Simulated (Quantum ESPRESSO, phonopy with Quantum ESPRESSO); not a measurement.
# Grüneisen parameters and expansion of CaF2 (Fm-3m), part 7 of 8

Wanted: mode Grüneisen parameters of CaF2 and a free-energy fit over volumes.

Experimental results on record:
- heat capacity C_P per formula unit 68.7 J/mol/K near room temperature (given in “High-Throughput Prediction of Finite-Temperature Properties using the Quasi-Harmonic Approximation”, 2016, arXiv:1603.06924)

Quantum ESPRESSO 7.5; DFT LDA, scalar-relativistic, plane waves, GBRV ultrasoft pseudopotentials.

So far. Step 13 (Ground state at this cell, V/V0 0.985): The run ends at a pressure of 1.58 GPa. Step 14 (Zone-centre response): The Born charges sum to zero within 0.0011 e; the rest is removed before use. Acoustic frequencies in this log differ from zero by the error of the sum rule, which ph.x does not impose.

## 15. A displaced supercell

One atom (for the harmonic constants) or a pair of atoms (for the cubic ones) is moved by a few hundredths of an ångström; the forces on all atoms give a column of force constants. The threshold is tight because the forces are small.

System of this step: CaF2. Symmetry: Imm2, No. 44, orthorhombic system. The conventional cell has a = 7.494 Å, b = 10.599 Å, c = 7.494 Å, α = 90.00°, β = 90.00°, γ = 90.00°. Ca has 8 F at 2.28 to 2.31 Å nearest. Nearest to Ca lie 8 F at 2.29 Å. Ca has 8 F at 2.29 Å nearest. F has 4 Ca at 2.28 to 2.29 Å nearest. Farther neighbours and most contacts between anions are not listed.

disp-00001.in

```
&control
   calculation = 'scf'
   prefix = 'x'
   outdir = './tmp'
   pseudo_dir = './pseudo'
   tprnfor = .true.
   disk_io = 'none'
/
&system
   ibrav = 0
   nat = 24
   ntyp = 2
   ecutwfc = 45.0
   ecutrho = 270.0
   occupations = 'fixed'
   nbnd = 98
/
&electrons
   conv_thr = 1.0d-11
   mixing_beta = 0.7
   electron_maxstep = 100
/
ATOMIC_SPECIES
 Ca     40.0780  Ca.upf
 F      18.9984  F.upf
CELL_PARAMETERS angstrom
     0.000000000    5.299296124    5.299296124
     5.299296124    0.000000000    5.299296124
     5.299296124    5.299296124    0.000000000
ATOMIC_POSITIONS crystal
 Ca     0.002668682   0.000000000   0.000000000
 Ca     0.500000000   0.000000000   0.000000000
 Ca     0.000000000   0.500000000   0.000000000
 Ca     0.500000000   0.500000000   0.000000000
 Ca     0.000000000   0.000000000   0.500000000
 Ca     0.500000000   0.000000000   0.500000000
 Ca     0.000000000   0.500000000   0.500000000
 Ca     0.500000000   0.500000000   0.500000000
 F      0.125000000   0.125000000   0.125000000
 F      0.625000000   0.125000000   0.125000000
 F      0.125000000   0.625000000   0.125000000
 F      0.625000000   0.625000000   0.125000000
 F      0.125000000   0.125000000   0.625000000
 F      0.625000000   0.125000000   0.625000000
 F      0.125000000   0.625000000   0.625000000
 F      0.625000000   0.625000000   0.625000000
 F      0.375000000   0.375000000   0.375000000
 F      0.875000000   0.375000000   0.375000000
 F      0.375000000   0.875000000   0.375000000
 F      0.875000000   0.875000000   0.375000000
 F      0.375000000   0.375000000   0.875000000
 F      0.875000000   0.375000000   0.875000000
 F      0.375000000   0.875000000   0.875000000
 F      0.875000000   0.875000000   0.875000000
K_POINTS automatic
 3 3 3 0 0 0
```

Command:

```sh
$ OMP_NUM_THREADS=1 mpirun -n 4 pw.x -nk 4 -in disp-00001.in > disp-00001.out
```

The program printed:

```text
[banner, memory and clock lines left out]
Program PWSCF v.7.5

     Message from routine setup:
     using ibrav=0 with symmetry is DISCOURAGED, use correct ibrav instead

     G-vector sticks info

     bravais-lattice index     =            0
     lattice parameter (alat)  =      14.1622  a.u.
     unit-cell volume          =    2008.5431 (a.u.)^3
     number of atoms/cell      =           24
     number of atomic types    =            2
     number of electrons       =       192.00
[...]
atom    1 type  1   force =    -0.00000000   -0.00525725   -0.00525725
     atom    2 type  1   force =     0.00000000    0.00166797    0.00166797
     atom    3 type  1   force =     0.00090336   -0.00058733    0.00076442
[...]
atom   23 type  2   force =    -0.00040208    0.00073405    0.00073405
     atom   24 type  2   force =     0.00029795    0.00062956    0.00062956

     Total force =     0.008568     Total SCF correction =     0.000001
     Message from routine punch:
     Nothing written, as per user request (disk_io='none')
[key lines of the parts left out:]
!    total energy              =   -1380.75310881 Ry
convergence has been achieved in  14 iterations
```

Elapsed: 2 min, on 4 MPI ranks of Intel Xeon at 2.70GHz, shared host; 8 min of CPU time.

## 16. Lattice dynamics at this volume, V/V0 0.985

This step: DFT LDA, scalar-relativistic, plane waves, GBRV ultrasoft pseudopotentials (phonopy with Quantum ESPRESSO 4.10.0 / 7.5).

Elapsed: 2.7 min, on 8 threads.

No mode is imaginary beyond numerical noise along the path. The highest zone-centre mode (no LO–TO term) moved by +2.5 % for a volume change of -1.5 %.

The time given is that of the 2 pw.x runs on displaced cells behind this step.

## 17. Ground state at this cell, V/V0 1.03

A tight ground state at this cell gives the energy of this member; its pressure is the stress at this cutoff, which can carry an offset from the finite basis.

This step: DFT LDA, scalar-relativistic, plane waves, GBRV ultrasoft pseudopotentials (Quantum ESPRESSO 7.5).

System of this step: CaF2. The structure is cubic, space group Fm-3m (No. 225). The conventional cell has a = 5.379 Å, b = 5.379 Å, c = 5.379 Å, α = 90.00°, β = 90.00°, γ = 90.00°. Ca has 8 F at 2.33 Å nearest. F has 4 Ca at 2.33 Å nearest. Farther neighbours and most contacts between anions are not listed.

scf.in

```
&control
   calculation = 'scf'
   prefix = 'x'
   outdir = './tmp'
   pseudo_dir = './pseudo'
   tprnfor = .true.
   tstress = .true.
/
&system
   ibrav = 0
   nat = 3
   ntyp = 2
   ecutwfc = 45.0
   ecutrho = 270.0
   occupations = 'fixed'
   nbnd = 14
/
&electrons
   conv_thr = 1.0d-12
   mixing_beta = 0.7
   electron_maxstep = 100
/
ATOMIC_SPECIES
 Ca     40.0780  Ca.upf
 F      18.9984  F.upf
CELL_PARAMETERS angstrom
     0.000000000    2.689398702    2.689398702
     2.689398702    0.000000000    2.689398702
     2.689398702    2.689398702    0.000000000
ATOMIC_POSITIONS crystal
 Ca     0.000000000   0.000000000   0.000000000
 F      0.250000000   0.250000000   0.250000000
 F      0.750000000   0.750000000   0.750000000
K_POINTS automatic
 8 8 8 0 0 0
```

Command:

```sh
$ OMP_NUM_THREADS=1 mpirun -n 8 pw.x -nk 8 -in scf.in > scf.out
```

The program printed:

```text
[banner, memory and clock lines left out]
Program PWSCF v.7.5

     Message from routine setup:
     using ibrav=0 with symmetry is DISCOURAGED, use correct ibrav instead

     G-vector sticks info

     bravais-lattice index     =            0
     lattice parameter (alat)  =       7.1874  a.u.
     unit-cell volume          =     262.5380 (a.u.)^3
     number of atoms/cell      =            3
     number of atomic types    =            2
     number of electrons       =        24.00
[...]
atom    3 type  2   force =     0.00000000    0.00000000    0.00000000

     Total force =     0.000000     Total SCF correction =     0.000000

     Computing stress (Cartesian axis) and pressure

          total   stress  (Ry/bohr**3)                   (kbar)     P=      -28.16
[...]
-0.00000000  -0.00019140  -0.00000000           -0.00      -28.16       -0.00
  -0.00000000  -0.00000000  -0.00019140           -0.00       -0.00      -28.16

     XML data file, charge density, pseudopotentials, collected wavefunctions
[key lines of the parts left out:]
!    total energy              =    -172.59364116 Ry
convergence has been achieved in  12 iterations
```

It took 4.9 s on 8 MPI ranks.

The run ends at a pressure of -2.82 GPa.

## 18. Born charges and dielectric tensor

In a polar crystal the Born charges and ε∞ give the long-range dipole term that a finite supercell misses. They are those of this k-mesh and were not tested on a denser one; where the gap is small they converge slowly, and the LO modes with them.

ph.in

```
phonons
&inputph
   prefix = 'x'
   outdir = './tmp'
   fildyn = 'x.dyn'
   tr2_ph = 1.0d-18
   epsil = .true.
/
0.000000000 0.000000000 0.000000000
```

scf.in is that of step 17.

Command:

```sh
$ OMP_NUM_THREADS=1 mpirun -n 8 ph.x -nk 8 -in ph.in > ph.out
```

The program printed:

```text
[banner, memory and clock lines left out]
Program PHONON v.7.5

     ./tmp/x.save/

     IMPORTANT: XC functional enforced from input :
     Exchange-correlation= PZ
                           (   1   1   0   0   0   0   0)
     Any further DFT definition will be discarded
     Please, verify this is what you really want

     G-vector sticks info

     Check: negative core charge=   -0.000002
     Reading collected, re-writing distributed wavefunctions in ./tmp/

     Number and degeneracy of irreps per q-point
       N         xq(1)         xq(2)         xq(3)   N irreps
[...]
freq (    1) =      -0.391805 [THz] =     -13.069204 [cm-1]
     freq (    2) =      -0.391805 [THz] =     -13.069204 [cm-1]
     freq (    3) =      -0.391805 [THz] =     -13.069204 [cm-1]
[...]
freq (    8) =       9.667570 [THz] =     322.475435 [cm-1]
     freq (    9) =       9.667570 [THz] =     322.475435 [cm-1]
 **************************************************************************

     Mode symmetry, O_h (m-3m)  point group:

     freq (   1-   3) =        -13.1  [cm-1]   --> T_1u G_15  G_4- I
     freq (   4-   6) =        257.3  [cm-1]   --> T_1u G_15  G_4- I
     freq (   7-   9) =        322.5  [cm-1]   --> T_2g G_25' G_5+ R
```

Run time: 59 s. Hardware: 8 MPI ranks.

ε∞:

```
2.34 0.00 0.00
0.00 2.34 0.00
0.00 0.00 2.34
```

The Born charges sum to zero within 0.0011 e; the rest is removed before use. Acoustic frequencies in this log differ from zero by the error of the sum rule, which ph.x does not impose.

## 19. Forces on a displaced cell

One atom (for the harmonic constants) or a pair of atoms (for the cubic ones) is moved by a few hundredths of an ångström; the forces on all atoms give a column of force constants. The threshold is tight because the forces are small.

System of this step: CaF2. It takes space group Imm2 (No. 44, orthorhombic). The conventional cell has a = 7.607 Å, b = 10.758 Å, c = 7.607 Å, α = 90.00°, β = 90.00°, γ = 90.00°. Nearest to Ca lie 8 F at 2.31 to 2.35 Å. Nearest to Ca lie 8 F at 2.33 Å. F has 4 Ca at 2.31 to 2.33 Å nearest. Farther neighbours and most contacts between anions are not listed.

disp-00001.in: that of step 15 with these lines changed.

```diff
@@ -26,7 +26,7 @@
 CELL_PARAMETERS angstrom
-     0.000000000    5.299296124    5.299296124
-     5.299296124    0.000000000    5.299296124
-     5.299296124    5.299296124    0.000000000
+     0.000000000    5.378797404    5.378797404
+     5.378797404    0.000000000    5.378797404
+     5.378797404    5.378797404    0.000000000
 ATOMIC_POSITIONS crystal
- Ca     0.002668682   0.000000000   0.000000000
+ Ca     0.002629237   0.000000000   0.000000000
  Ca     0.500000000   0.000000000   0.000000000
```

Command:

```sh
$ OMP_NUM_THREADS=1 mpirun -n 4 pw.x -nk 4 -in disp-00001.in > disp-00001.out
```

The program printed:

```text
[banner, memory and clock lines left out]
Program PWSCF v.7.5

     Message from routine setup:
     using ibrav=0 with symmetry is DISCOURAGED, use correct ibrav instead

     G-vector sticks info

     bravais-lattice index     =            0
     lattice parameter (alat)  =      14.3747  a.u.
     unit-cell volume          =    2100.3040 (a.u.)^3
     number of atoms/cell      =           24
     number of atomic types    =            2
     number of electrons       =       192.00
[...]
atom    1 type  1   force =     0.00000000   -0.00446034   -0.00446034
     atom    2 type  1   force =     0.00000000    0.00158736    0.00158736
     atom    3 type  1   force =     0.00085845   -0.00056613    0.00072871
[...]
atom   23 type  2   force =    -0.00018417    0.00053425    0.00053425
     atom   24 type  2   force =     0.00009581    0.00044210    0.00044210

     Total force =     0.007389     Total SCF correction =     0.000002
     Message from routine punch:
     Nothing written, as per user request (disk_io='none')
[key lines of the parts left out:]
!    total energy              =   -1380.74903319 Ry
convergence has been achieved in  14 iterations
```

Wall time 1.8 min (4 MPI ranks).

## 20. Phonons, V/V0 1.03

This step: DFT LDA, scalar-relativistic, plane waves, GBRV ultrasoft pseudopotentials (phonopy with Quantum ESPRESSO 4.10.0 / 7.5).

The job ended after 2.7 min (8 threads; 18 min of CPU time).

No mode is imaginary beyond numerical noise along the path. The highest zone-centre mode (no LO–TO term) moved by -4.8 % for a volume change of +3.0 %.

The time given is that of the 2 pw.x runs on displaced cells behind this step.

## 21. Ground state at this cell, V/V0 0.97

A tight ground state at this cell gives the energy of this member; its pressure is the stress at this cutoff, which can carry an offset from the finite basis.

This step: DFT LDA, scalar-relativistic, plane waves, GBRV ultrasoft pseudopotentials (Quantum ESPRESSO 7.5).

System of this step: CaF2. The structure is cubic, space group Fm-3m (No. 225). Conventional cell: a = 5.272 Å, b = 5.272 Å, c = 5.272 Å, α = 90.00°, β = 90.00°, γ = 90.00°. Nearest to Ca lie 8 F at 2.28 Å. Nearest to F lie 4 Ca at 2.28 Å. Farther neighbours and most contacts between anions are not listed.

scf.in: that of step 18 with these lines changed.

```diff
@@ -26,5 +26,5 @@
 CELL_PARAMETERS angstrom
-     0.000000000    2.689398702    2.689398702
-     2.689398702    0.000000000    2.689398702
-     2.689398702    2.689398702    0.000000000
+     0.000000000    2.636129214    2.636129214
+     2.636129214    0.000000000    2.636129214
+     2.636129214    2.636129214    0.000000000
 ATOMIC_POSITIONS crystal
```

Command:

```sh
$ OMP_NUM_THREADS=1 mpirun -n 8 pw.x -nk 8 -in scf.in > scf.out
```

The program printed:

```text
[banner, memory and clock lines left out]
Program PWSCF v.7.5

     Message from routine setup:
     using ibrav=0 with symmetry is DISCOURAGED, use correct ibrav instead

     G-vector sticks info

     bravais-lattice index     =            0
     lattice parameter (alat)  =       7.0450  a.u.
     unit-cell volume          =     247.2445 (a.u.)^3
     number of atoms/cell      =            3
     number of atomic types    =            2
     number of electrons       =        24.00
[...]
atom    3 type  2   force =    -0.00000000    0.00000000   -0.00000000

     Total force =     0.000000     Total SCF correction =     0.000000

     Computing stress (Cartesian axis) and pressure

          total   stress  (Ry/bohr**3)                   (kbar)     P=       33.08
[...]
0.00000000   0.00022484  -0.00000000            0.00       33.08       -0.00
  -0.00000000  -0.00000000   0.00022484           -0.00       -0.00       33.08

     XML data file, charge density, pseudopotentials, collected wavefunctions
[key lines of the parts left out:]
!    total energy              =    -172.59350610 Ry
convergence has been achieved in  12 iterations
```

Wall time 3.7 s (8 MPI ranks); 26 s of CPU time.

The run ends at a pressure of 3.31 GPa.

## 22. Born charges and dielectric tensor

In a polar crystal the Born charges and ε∞ give the long-range dipole term that a finite supercell misses. They are those of this k-mesh and were not tested on a denser one; where the gap is small they converge slowly, and the LO modes with them.

ph.in is that of step 18.

scf.in is that of step 21.

Command:

```sh
$ OMP_NUM_THREADS=1 mpirun -n 8 ph.x -nk 8 -in ph.in > ph.out
```

The program printed:

```text
[banner, memory and clock lines left out]
Program PHONON v.7.5

     ./tmp/x.save/

     IMPORTANT: XC functional enforced from input :
     Exchange-correlation= PZ
                           (   1   1   0   0   0   0   0)
     Any further DFT definition will be discarded
     Please, verify this is what you really want

     G-vector sticks info

     Check: negative core charge=   -0.000002
     Reading collected, re-writing distributed wavefunctions in ./tmp/

     Number and degeneracy of irreps per q-point
       N         xq(1)         xq(2)         xq(3)   N irreps
[...]
freq (    1) =      -0.377306 [THz] =     -12.585587 [cm-1]
     freq (    2) =      -0.377306 [THz] =     -12.585587 [cm-1]
     freq (    3) =      -0.377306 [THz] =     -12.585587 [cm-1]
[...]
freq (    8) =      10.676127 [THz] =     356.117260 [cm-1]
     freq (    9) =      10.676127 [THz] =     356.117260 [cm-1]
 **************************************************************************

     Mode symmetry, O_h (m-3m)  point group:

     freq (   1-   3) =        -12.6  [cm-1]   --> T_1u G_15  G_4- I
     freq (   4-   6) =        300.4  [cm-1]   --> T_1u G_15  G_4- I
     freq (   7-   9) =        356.1  [cm-1]   --> T_2g G_25' G_5+ R
```

Wall time 41 s (8 MPI ranks); 5.4 min of CPU time.

The Born charges sum to zero within 0.0011 e; the rest is removed before use. Acoustic frequencies in this log differ from zero by the error of the sum rule, which ph.x does not impose.

## 23. A displaced supercell

One atom (for the harmonic constants) or a pair of atoms (for the cubic ones) is moved by a few hundredths of an ångström; the forces on all atoms give a column of force constants. The threshold is tight because the forces are small.

System of this step: CaF2. Symmetry: Imm2, No. 44, orthorhombic system. The conventional cell has a = 7.456 Å, b = 10.545 Å, c = 7.456 Å, α = 90.00°, β = 90.00°, γ = 90.00°. Nearest to Ca lie 8 F at 2.27 to 2.30 Å. Nearest to Ca lie 8 F at 2.28 Å. F has 4 Ca at 2.27 to 2.28 Å nearest. Farther neighbours and most contacts between anions are not listed.

disp-00001.in: that of step 19 with these lines changed.

```diff
@@ -26,7 +26,7 @@
 CELL_PARAMETERS angstrom
-     0.000000000    5.378797404    5.378797404
-     5.378797404    0.000000000    5.378797404
-     5.378797404    5.378797404    0.000000000
+     0.000000000    5.272258429    5.272258429
+     5.272258429    0.000000000    5.272258429
+     5.272258429    5.272258429    0.000000000
 ATOMIC_POSITIONS crystal
- Ca     0.002629237   0.000000000   0.000000000
+ Ca     0.002682368   0.000000000   0.000000000
  Ca     0.500000000   0.000000000   0.000000000
```

Command:

```sh
$ OMP_NUM_THREADS=1 mpirun -n 4 pw.x -nk 4 -in disp-00001.in > disp-00001.out
```

The program printed:

```text
[banner, memory and clock lines left out]
Program PWSCF v.7.5

     Message from routine setup:
     using ibrav=0 with symmetry is DISCOURAGED, use correct ibrav instead

     G-vector sticks info

     bravais-lattice index     =            0
     lattice parameter (alat)  =      14.0900  a.u.
     unit-cell volume          =    1977.9562 (a.u.)^3
     number of atoms/cell      =           24
     number of atomic types    =            2
     number of electrons       =       192.00
[...]
atom    1 type  1   force =     0.00000000   -0.00555303   -0.00555303
     atom    2 type  1   force =     0.00000000    0.00169712    0.00169712
     atom    3 type  1   force =     0.00091968   -0.00059505    0.00077718
[...]
atom   23 type  2   force =    -0.00048523    0.00080986    0.00080986
     atom   24 type  2   force =     0.00037373    0.00069934    0.00069934

     Total force =     0.009017     Total SCF correction =     0.000000
     Message from routine punch:
     Nothing written, as per user request (disk_io='none')
[key lines of the parts left out:]
!    total energy              =   -1380.74792174 Ry
convergence has been achieved in  14 iterations
```

Elapsed: 99 s, on 4 MPI ranks; 6.6 min of CPU time.

## 24. Phonons, V/V0 0.97

This step: DFT LDA, scalar-relativistic, plane waves, GBRV ultrasoft pseudopotentials (phonopy with Quantum ESPRESSO 4.10.0 / 7.5).

The job ended after 2.4 min (8 threads; 16 min of CPU time).

No mode is imaginary beyond numerical noise along the path. The highest zone-centre mode (no LO–TO term) moved by +5.1 % for a volume change of -3.0 %.

The time given is that of the 2 pw.x runs on displaced cells behind this step.

## 25. Ground state at this cell, V/V0 1.05

A tight ground state at this cell gives the energy of this member; its pressure is the stress at this cutoff, which can carry an offset from the finite basis.

This step: DFT LDA, scalar-relativistic, plane waves, GBRV ultrasoft pseudopotentials (Quantum ESPRESSO 7.5).

System of this step: CaF2. The structure is cubic, space group Fm-3m (No. 225). The conventional cell has a = 5.413 Å, b = 5.413 Å, c = 5.413 Å, α = 90.00°, β = 90.00°, γ = 90.00°. Ca has 8 F at 2.34 Å nearest. F has 4 Ca at 2.34 Å nearest. Farther neighbours and most contacts between anions are not listed.

scf.in: that of step 22 with these lines changed.

```diff
@@ -26,5 +26,5 @@
 CELL_PARAMETERS angstrom
-     0.000000000    2.636129214    2.636129214
-     2.636129214    0.000000000    2.636129214
-     2.636129214    2.636129214    0.000000000
+     0.000000000    2.706694346    2.706694346
+     2.706694346    0.000000000    2.706694346
+     2.706694346    2.706694346    0.000000000
 ATOMIC_POSITIONS crystal
```

Command:

```sh
$ OMP_NUM_THREADS=1 mpirun -n 8 pw.x -nk 8 -in scf.in > scf.out
```

The program printed:

```text
[banner, memory and clock lines left out]
Program PWSCF v.7.5

     Message from routine setup:
     using ibrav=0 with symmetry is DISCOURAGED, use correct ibrav instead

     G-vector sticks info

     bravais-lattice index     =            0
     lattice parameter (alat)  =       7.2336  a.u.
     unit-cell volume          =     267.6358 (a.u.)^3
     number of atoms/cell      =            3
     number of atomic types    =            2
     number of electrons       =        24.00
[...]
atom    3 type  2   force =     0.00000000    0.00000000   -0.00000000

     Total force =     0.000000     Total SCF correction =     0.000000

     Computing stress (Cartesian axis) and pressure

          total   stress  (Ry/bohr**3)                   (kbar)     P=      -44.43
[...]
-0.00000000  -0.00030205  -0.00000000           -0.00      -44.43       -0.00
  -0.00000000  -0.00000000  -0.00030205           -0.00       -0.00      -44.43

     XML data file, charge density, pseudopotentials, collected wavefunctions
[key lines of the parts left out:]
!    total energy              =    -172.59239887 Ry
convergence has been achieved in  12 iterations
```

Wall time 4.7 s (8 MPI ranks); 34 s of CPU time.

The run ends at a pressure of -4.44 GPa.

(Part 7 of 8 ends here.)

[Logs are printed without paths, hosts, clocks, repeated set-up lines and the standing remarks that a program may print on its own settings, such as how far it seeks lower states.]

[Hosts, paths, dates, database ids (printed as entryN), source tags and the programs' standing remarks are cut or masked in the printed files.]

[A step with changed settings may run another functional than the one named; its input shows which.]

[Of the runs on displaced cells, only some may be shown.]
